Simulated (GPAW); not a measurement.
# Na3P (P6_3/mmc): G0W0 on several meshes in GPAW

How does the mesh move the gap of Na3P (P6_3/mmc)?

Method: LDA and many-body steps on it, plane waves, in GPAW 26.7.0.

This is a report of a sequence of runs, with most program output left out.

### 1. The starting structure

Symmetry: P6_3/mmc, No. 194, hexagonal system. Conventional cell: a = 4.980 Å, b = 4.980 Å, c = 8.797 Å, α = 90.00°, β = 90.00°, γ = 120.00°. Nearest to Na lie 3 P at 2.88 Å and 6 Na at 3.23 Å. Na has 4 P at 2.93 to 3.23 Å and 7 Na at 2.94 to 3.23 Å nearest. Nearest to P lie 11 Na at 2.88 to 3.23 Å. Farther neighbours are not listed.

As a file:

```cif
data_structure
_symmetry_space_group_name_H-M 'P 1'
_symmetry_Int_Tables_number 1
_cell_length_a 4.9800
_cell_length_b 4.9800
_cell_length_c 8.7970
_cell_angle_alpha 90.000
_cell_angle_beta 90.000
_cell_angle_gamma 120.000
_cell_volume 188.94
loop_
_atom_site_label
_atom_site_type_symbol
_atom_site_fract_x
_atom_site_fract_y
_atom_site_fract_z
_atom_site_occupancy
Na1 Na 0.00000 0.00000 0.25000 1
Na2 Na 0.00000 0.00000 0.75000 1
Na3 Na 0.33333 0.66667 0.58300 1
Na4 Na 0.66667 0.33333 0.08300 1
Na5 Na 0.33333 0.66667 0.91700 1
Na6 Na 0.66667 0.33333 0.41700 1
P7 P 0.33333 0.66667 0.25000 1
P8 P 0.66667 0.33333 0.75000 1
```

The cell and positions come from the Crystallography Open Database and are kept as given unless a step says otherwise.

### 2. Empty states on the mesh, 3×3×1 mesh, 645 bands

This step: GPAW 26.7.0; DFT, LDA, plane waves, PAW.

The sums over transitions need many empty states on a uniform mesh; this step solves for them.

Contents of run.py:

```python
import json
import numpy as np
from gpaw.mpi import world
from gpaw import GPAW

calc = GPAW('gs.gpw').fixed_density(kpts={'size': (3, 3, 1), 'gamma': True},
    parallel={'domain': 1, 'band': 1},
    txt='nscf.txt')
calc.diagonalize_full_hamiltonian(nbands=645)
calc.write('full.gpw', mode='all')
res = {}
kpts = calc.get_ibz_k_points()
res['kpts'] = kpts
res['eigenvalues'] = [calc.get_eigenvalues(kpt=k) for k in range(len(kpts))]
res['n_electrons'] = calc.get_number_of_electrons()

if world.rank == 0:
    with open('result.json', 'w') as f:
        json.dump(res, f, default=lambda x: x.tolist())
```

Started as:

```sh
mpirun -n 3 gpaw python run.py
```

Run time: 68 s. Hardware: 3 MPI ranks of Arm Neoverse V1, shared host; peak memory 3.8 GiB.

Numbers from this step:

| Quantity | Value |
| --- | --- |
| gap | 0.3344 eV |
| k of the valence top | 0, 0, 0 |
| k of the conduction bottom | 0, 0, 0 |
| least direct gap | 0.3344 eV |
| k points computed | 3 |
| lowest point of the top converged band, above the valence top | 120.7132 eV |

On this mesh the gap is 0.334 eV.

### 3. 3×3×1

G0W0 replaces the xc potential by the self-energy, built once from these orbitals. Only a window of levels is corrected, while the sums run over the empty bands that the input names.

This step: G0W0 on LDA, plane waves, PAW.

Contents of run.py:

```python
import json
import numpy as np
from gpaw.mpi import world
from gpaw.response.g0w0 import G0W0

gw = G0W0('full.gpw',
    filename='gw',
    kpts=[0],
    bands=(24, 28),
    ecut=39,
    nbands=104,
    integrate_gamma='WS',
    ppa=True)
gw.calculate()
res = {mode: {k: v for k, v in r.items() if k != 'sigma_eskwn'}
       for mode, r in gw.all_results.items()}

if world.rank == 0:
    with open('result.json', 'w') as f:
        json.dump(res, f, default=lambda x: x.tolist())
```

Started as:

```sh
mpirun -n 4 gpaw python run.py
```

Run time: 10 s. Hardware: 4 MPI ranks; peak memory 1.3 GiB; 41 s of CPU time.

This step gave:

```
G0W0 gap on the points computed              : 0.6885 eV
least direct G0W0 gap on the computed points : 0.6885 eV
Z at the valence top                         : 0.7304
Z at the conduction bottom                   : 0.7658
starting gap on the mesh                     : 0.3344 eV
k of the valence top                         : 0, 0, 0
k of the conduction bottom                   : 0, 0, 0
```

The gap on the mesh goes from 0.33 eV to 0.69 eV, a correction of +0.35 eV.

### 4. Empty states on the mesh, 3×3×2 mesh, 114 bands

This step: DFT, LDA, plane waves, PAW.

Contents of run.py:

```python
import json
import numpy as np
from gpaw.mpi import world
from gpaw import GPAW

calc = GPAW('gs.gpw').fixed_density(kpts={'size': (3, 3, 2), 'gamma': True},
    nbands=133,
    convergence={'bands': 114},
    txt='nscf.txt')
calc.write('full.gpw', mode='all')
res = {}
kpts = calc.get_ibz_k_points()
res['kpts'] = kpts
res['eigenvalues'] = [calc.get_eigenvalues(kpt=k) for k in range(len(kpts))]
res['n_electrons'] = calc.get_number_of_electrons()

if world.rank == 0:
    with open('result.json', 'w') as f:
        json.dump(res, f, default=lambda x: x.tolist())
```

Started as:

```sh
mpirun -n 4 gpaw python run.py
```

It took 24 s on 4 MPI ranks; peak memory 0.83 GiB.

This step gave:

```yaml
gap: 0.3344 eV
k_of_the_valence_top: 0, 0, 0
k_of_the_conduction_bottom: 0, 0, 0
least_direct_gap: 0.3344 eV
k_points_computed: 6
lowest_point_of_the_top_converged_band_above_the_valence_top: 28.97 eV
```

On this mesh the gap is 0.334 eV.

### 5. 3×3×2

This step: G0W0 on LDA, plane waves, PAW.

Contents of run.py:

```python
import json
import numpy as np
from gpaw.mpi import world
from gpaw.response.g0w0 import G0W0

gw = G0W0('full.gpw',
    filename='gw',
    kpts=[0],
    bands=(24, 28),
    ecut=39,
    nbands=104,
    integrate_gamma='WS',
    ppa=True)
gw.calculate()
res = {mode: {k: v for k, v in r.items() if k != 'sigma_eskwn'}
       for mode, r in gw.all_results.items()}

if world.rank == 0:
    with open('result.json', 'w') as f:
        json.dump(res, f, default=lambda x: x.tolist())
```

Started as:

```sh
mpirun -n 4 gpaw python run.py
```

Wall time 21 s (4 MPI ranks); peak memory 1.3 GiB.

Numbers from this step:

| Property | Result |
| --- | --- |
| G0W0 gap on the points computed | 0.7411 eV |
| least direct G0W0 gap on the computed points | 0.7411 eV |
| Z at the valence top | 0.7319 |
| Z at the conduction bottom | 0.7694 |
| starting gap on the mesh | 0.3344 eV |
| k of the valence top | 0, 0, 0 |
| k of the conduction bottom | 0, 0, 0 |

Against G0W0 in GPAW (3×3×1 mesh, 104 bands, screening to 39 eV, Godby-Needs plasmon pole), the gap moves by +0.053 eV.

### 6. Side by side

Times are wall times on 4 MPI ranks of Arm Neoverse V1, shared host, good to a factor of about two.

```
  run   mesh  bands  screening cutoff (eV)  DFT gap (eV)  gap on the mesh (eV)  direct (eV)  time
3×3×1  3×3×1    104                     39         0.334                 0.688        0.688  10 s
3×3×2  3×3×2    104                     39         0.334                 0.741        0.741  21 s
```

### 7. Outcome

| Item | Value |
| --- | --- |
| 3×3×1 | 0.688 eV |
| 3×3×2 | 0.741 eV |
| known limits | not at the basis limit; coarse k mesh |

**Reading.** 3×3×2: +0.053 eV against 3×3×1. Bands and cutoff are finite, so the gap is not at the basis limit. The miss can reach some tenths of an eV and take either sign; the mesh is an error of its own. These stock PAW sets were not made for GW. In the G0W0 runs levels were corrected at 1 k point alone, so a gap called «on the mesh» is the least over those, and an edge elsewhere would be missed. The 3×3×1 mesh is coarse for this cell, which bears on the long-range parts of exchange and screening. Mesh or cutoff lie under what a gap needs, so these runs test behaviour and cost; their gaps are not to be quoted.

[Paths, hosts, dates, memory and timing lines, banners, echoed tables and standing remarks are left out of the program output.]

[Logs are printed without paths, hosts, clocks, repeated set-up lines and the standing remarks that a program may print on its own settings, such as how far it seeks lower states.]

[Runs of the session that timed out or met a known fault of the program may be left out.]

[Hosts, paths, dates, database ids (printed as entryN), source tags and the programs' standing remarks are cut or masked in the printed files.]
